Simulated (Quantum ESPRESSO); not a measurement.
# The states of the two spins in NaFeO2

Where do the states of the two spins of NaFeO2 lie?

Calculated with Quantum ESPRESSO 7.5; PBEsol; plane waves with GBRV 1.5 PBEsol potentials, no spin-orbit coupling.

## Step 1: The starting structure

The structure is trigonal, space group R-3m (No. 166). The conventional cell has a = 3.018 Å, b = 3.018 Å, c = 16.011 Å, α = 90.00°, β = 90.00°, γ = 120.00°. Nearest to Na lie 6 O at 2.35 Å. Nearest to Fe lie 6 O at 2.06 Å. O has 3 Fe at 2.06 Å and 3 Na at 2.35 Å nearest. Farther neighbours and most contacts between anions are not listed.

Coordinates:

```cif
data_structure
_symmetry_space_group_name_H-M 'R-3m:H'
_symmetry_Int_Tables_number 166
_cell_length_a 3.0180
_cell_length_b 3.0180
_cell_length_c 16.0112
_cell_angle_alpha 90.000
_cell_angle_beta 90.000
_cell_angle_gamma 120.000
_cell_volume 126.30
loop_
_atom_site_label
_atom_site_type_symbol
_atom_site_symmetry_multiplicity
_atom_site_Wyckoff_symbol
_atom_site_fract_x
_atom_site_fract_y
_atom_site_fract_z
_atom_site_occupancy
Na1 Na 3 a 0.00000 0.00000 0.00000 1
Fe1 Fe 3 b 0.66667 0.33333 0.83333 1
O1 O 6 c 0.00000 0.00000 0.76514 1
```

The cell comes from Materials Project 2023-11-01, a database of computed structures, and need not be the stable phase.

## Step 2: Ground-state run

This state came out lowest in a comparison of starts that is told elsewhere.

pw.in

```
&CONTROL
  calculation = 'scf'
  prefix = 'pwscf'
  outdir = './tmp'
  pseudo_dir = './pseudo'
  disk_io = 'low'
/
&SYSTEM
  ibrav = 0
  celldm(1) = 8
  nat = 8
  ntyp = 4
  ecutwfc = 40
  ecutrho = 280
  nbnd = 53
  occupations = 'smearing'
  smearing = 'fd'
  degauss = 0.00367493
  nspin = 2
  starting_magnetization(1) = 0
  starting_magnetization(2) = 0.25
  starting_magnetization(3) = -0.25
  starting_magnetization(4) = 0
/
&ELECTRONS
  conv_thr = 1.6d-08
  electron_maxstep = 150
  mixing_beta = 0.3
/
ATOMIC_SPECIES
Na     22.9898 na_pbesol_v1.5.uspp.F.UPF
Fe1    55.8450 fe_pbesol_v1.5.uspp.F.UPF
Fe2    55.8450 fe_pbesol_v1.5.uspp.F.UPF
O      15.9990 o_pbesol_v1.2.uspp.F.UPF
CELL_PARAMETERS alat
   0.3564502976293    0.2057966752795    1.2606964659090
  -0.7129005952585    0.4115933505589    2.5213929318180
  -0.3564502976293   -0.2057966752795    2.5213929318180
ATOMIC_POSITIONS crystal
Na      0.0000000000    0.0000000000    0.0000000000
Na      0.0000000000    0.5000000000    0.0000000000
Fe1     0.5000000000    0.0000000000    0.5000000000
Fe2     0.5000000000    0.5000000000    0.5000000000
O       0.7651388400    0.0000000000    0.7651388400
O       0.7651388400    0.5000000000    0.7651388400
O       0.2348611600    0.0000000000    0.2348611600
O       0.2348611600    0.5000000000    0.2348611600
K_POINTS automatic
8 4 8 0 0 0
```

On the command line:

```
OMP_NUM_THREADS=1 mpirun -n 4 pw.x -nk 4 -in pw.in > pw.out
```

The log of the run:

```text
Program PWSCF v.7.5 starts

     Message from routine setup:
     using ibrav=0 with symmetry is DISCOURAGED, use correct ibrav instead

     K-points division:     npool     =       4
     Subspace diagonalization in iterative solution of the eigenvalue problem:

     bravais-lattice index     =            0
     lattice parameter (alat)  =       8.0000  a.u.
     unit-cell volume          =     568.1972 (a.u.)^3
     number of atoms/cell      =            8
     number of atomic types    =            4
     number of electrons       =        74.00
     number of Kohn-Sham states=           53
     kinetic-energy cutoff     =      40.0000  Ry
     charge density cutoff     =     280.0000  Ry
     scf convergence threshold =      1.6E-08
     mixing beta               =       0.3000
     number of iterations used =            8  plain     mixing
     Exchange-correlation= SLA  PW   PSX  PSC
                           (   1   4  10   8   0   0   0)

     celldm(1)=   8.000000  celldm(2)=   0.000000  celldm(3)=   0.000000
     celldm(4)=   0.000000  celldm(5)=   0.000000  celldm(6)=   0.000000

     crystal axes: (cart. coord. in units of alat)
               a(1) = (   0.356450   0.205797   1.260696 )
               a(2) = (  -0.712901   0.411593   2.521393 )
               a(3) = (  -0.356450  -0.205797   2.521393 )

     reciprocal axes: (cart. coord. in units 2 pi/alat)
               b(1) = (  1.402720  0.809861  0.264404 )
               b(2) = ( -0.701360  1.214791 -0.000000 )
               b(3) = (  0.000000 -1.619722  0.264404 )

     PseudoPot. # 1 for Na read from file:
     na_pbesol_v1.5.uspp.F.UPF
     Pseudo is Ultrasoft, Zval =  9.0

     PseudoPot. # 2 for Fe read from file:
     fe_pbesol_v1.5.uspp.F.UPF
     Pseudo is Ultrasoft + core correction, Zval = 16.0

     PseudoPot. # 3 for Fe read from file:
     fe_pbesol_v1.5.uspp.F.UPF
     Pseudo is Ultrasoft + core correction, Zval = 16.0

     PseudoPot. # 4 for O  read from file:
     o_pbesol_v1.2.uspp.F.UPF
     Pseudo is Ultrasoft + core correction, Zval =  6.0

     atomic species   valence    mass     pseudopotential
     Na                9.00    22.98980     Na( 1.00)
     Fe1              16.00    55.84500     Fe( 1.00)
     Fe2              16.00    55.84500     Fe( 1.00)
     O                 6.00    15.99900     O ( 1.00)

     Starting magnetic structure
     atomic species   magnetization
     Na              0.000
     Fe1             0.250
     Fe2            -0.250
     O               0.000

      4 Sym. Ops., with inversion, found

   Cartesian axes

     site n.     atom                  positions (alat units)
         1        Na     tau(   1) = (   0.0000000   0.0000000   0.0000000  )
         2        Na     tau(   2) = (  -0.3564503   0.2057967   1.2606965  )
         3        Fe1    tau(   3) = (   0.0000000   0.0000000   1.8910447  )
         4        Fe2    tau(   4) = (  -0.3564503   0.2057967   3.1517412  )
         5        O      tau(   5) = (   0.0000000   0.0000000   2.8938235  )
         6        O      tau(   6) = (  -0.3564503   0.2057967   4.1545200  )
         7        O      tau(   7) = (  -0.0000000  -0.0000000   0.8882659  )
         8        O      tau(   8) = (  -0.3564503   0.2057967   2.1489624  )

     number of k points=    86  Fermi-Dirac smearing, width (Ry)=  0.0037
                       cart. coord. in units 2pi/alat
        k(    1) = (   0.0000000   0.0000000   0.0000000), wk =   0.0039062
        k(    2) = (   0.0000000  -0.2024652   0.0330505), wk =   0.0156250
        k(    3) = (   0.0000000  -0.4049304   0.0661010), wk =   0.0156250
        k(    4) = (   0.0000000  -0.6073956   0.0991515), wk =   0.0156250
        k(    5) = (  -0.0000000   0.8098608  -0.1322021), wk =   0.0039062
        [... 81 further k-points ...]

     Dense  grid:    44969 G-vectors     FFT dimensions: (  60, 120, 120)

     Smooth grid:    19439 G-vectors     FFT dimensions: (  45,  90,  90)

     Check: negative core charge=   -0.000029
     Generating pointlists ...
     new r_m :   0.2290 (alat units)  1.8318 (a.u.) for type    1
     new r_m :   0.2004 (alat units)  1.6029 (a.u.) for type    2
     new r_m :   0.2004 (alat units)  1.6029 (a.u.) for type    3
     new r_m :   0.2004 (alat units)  1.6029 (a.u.) for type    4

     Initial potential from superposition of free atoms

     starting charge      71.9871, renormalised to      74.0000
     Starting wfcs are   52 randomized atomic wfcs +    1 random wfcs

     Self-consistent Calculation

     iteration #  1     ecut=    40.00 Ry     beta= 0.30
     Davidson diagonalization with overlap
     ethr =  1.00E-02,  avg # of iterations =  5.7

     total energy              =    -819.69011222 Ry
     estimated scf accuracy    <       1.36499185 Ry

     total magnetization       =     0.00 Bohr mag/cell
     absolute magnetization    =     8.85 Bohr mag/cell

     iteration #  2     ecut=    40.00 Ry     beta= 0.30
     Davidson diagonalization with overlap
     ethr =  1.84E-03,  avg # of iterations =  2.1

     total energy              =    -819.69251099 Ry
     estimated scf accuracy    <       1.35881489 Ry

     total magnetization       =    -0.00 Bohr mag/cell
     absolute magnetization    =     5.93 Bohr mag/cell

     [... further iterations left out ...]

     iteration # 13     ecut=    40.00 Ry     beta= 0.30
     Davidson diagonalization with overlap
     ethr =  5.95E-10,  avg # of iterations =  1.0

     total energy              =    -819.88095217 Ry
     estimated scf accuracy    <       0.00000006 Ry

     total magnetization       =     0.00 Bohr mag/cell
     absolute magnetization    =     8.43 Bohr mag/cell

     iteration # 14     ecut=    40.00 Ry     beta= 0.30
     Davidson diagonalization with overlap
     ethr =  7.62E-11,  avg # of iterations =  2.0

     Magnetic moment per site  (integrated on atomic sphere of radius R)
     atom   1 (R=0.229)  charge=  8.0017  magn=  0.0072
     atom   2 (R=0.229)  charge=  8.0017  magn= -0.0072
     atom   3 (R=0.200)  charge= 13.1969  magn=  3.6702
     atom   4 (R=0.200)  charge= 13.1969  magn= -3.6702
     atom   5 (R=0.200)  charge=  5.5790  magn= -0.1059
     atom   6 (R=0.200)  charge=  5.5790  magn=  0.1059
     atom   7 (R=0.200)  charge=  5.5790  magn= -0.1059
     atom   8 (R=0.200)  charge=  5.5790  magn=  0.1059

     End of self-consistent calculation

     Number of k-points >= 100: set verbosity='high' to print the bands.

     the Fermi energy is     9.3156 ev

!    total energy              =    -819.88095221 Ry
     estimated scf accuracy    <          7.3E-09 Ry
     smearing contrib. (-TS)   =      -0.00055456 Ry
     internal energy E=F+TS    =    -819.88039765 Ry

     The total energy is F=E-TS. E is the sum of the following terms:
     one-electron contribution =    -485.50582998 Ry
     hartree contribution      =     275.88948550 Ry
     xc contribution           =    -115.10391057 Ry
     ewald contribution        =    -495.16014260 Ry

     total magnetization       =     0.00 Bohr mag/cell
     absolute magnetization    =     8.43 Bohr mag/cell

     convergence has been achieved in  14 iterations

=------------------------------------------------------------------------------=
   JOB DONE.
=------------------------------------------------------------------------------=
```

Elapsed: 6.3 min, on 4 MPI ranks of Intel Xeon 6975P-C (Granite Rapids), shared host; peak memory 1.6 GiB.

Spin moment in the atom's sphere by atom:

```
atom  spin moment in the atom's sphere (μB)
 Na1                                   0.01
 Na2                                  -0.01
 Fe3                                   3.67
 Fe4                                  -3.67
  O5                                  -0.11
  O6                                   0.11
  O7                                  -0.11
  O8                                   0.11
```

Numbers from this step:

```yaml
smearing_term_ts: 0.007545 eV
magnetization: 0 μB
absolute_magnetization: 8.429 μB
final_state: antiferromagnetic
```

(Part 1 of 2 ends here.)

[Logs and program files are shortened in this print: banners, set-up blocks, solver, clock and traceback lines can be left out without a mark of their own.]

[Logs are printed without paths, hosts, clocks, repeated set-up lines and the standing remarks that a program may print on its own settings, such as how far it seeks lower states.]

[Hosts, paths, dates, database ids (printed as entryN), source tags and the programs' standing remarks are cut or masked in the printed files.]

[Where a cell is said to come from a database of computed structures, the database is the Materials Project.]
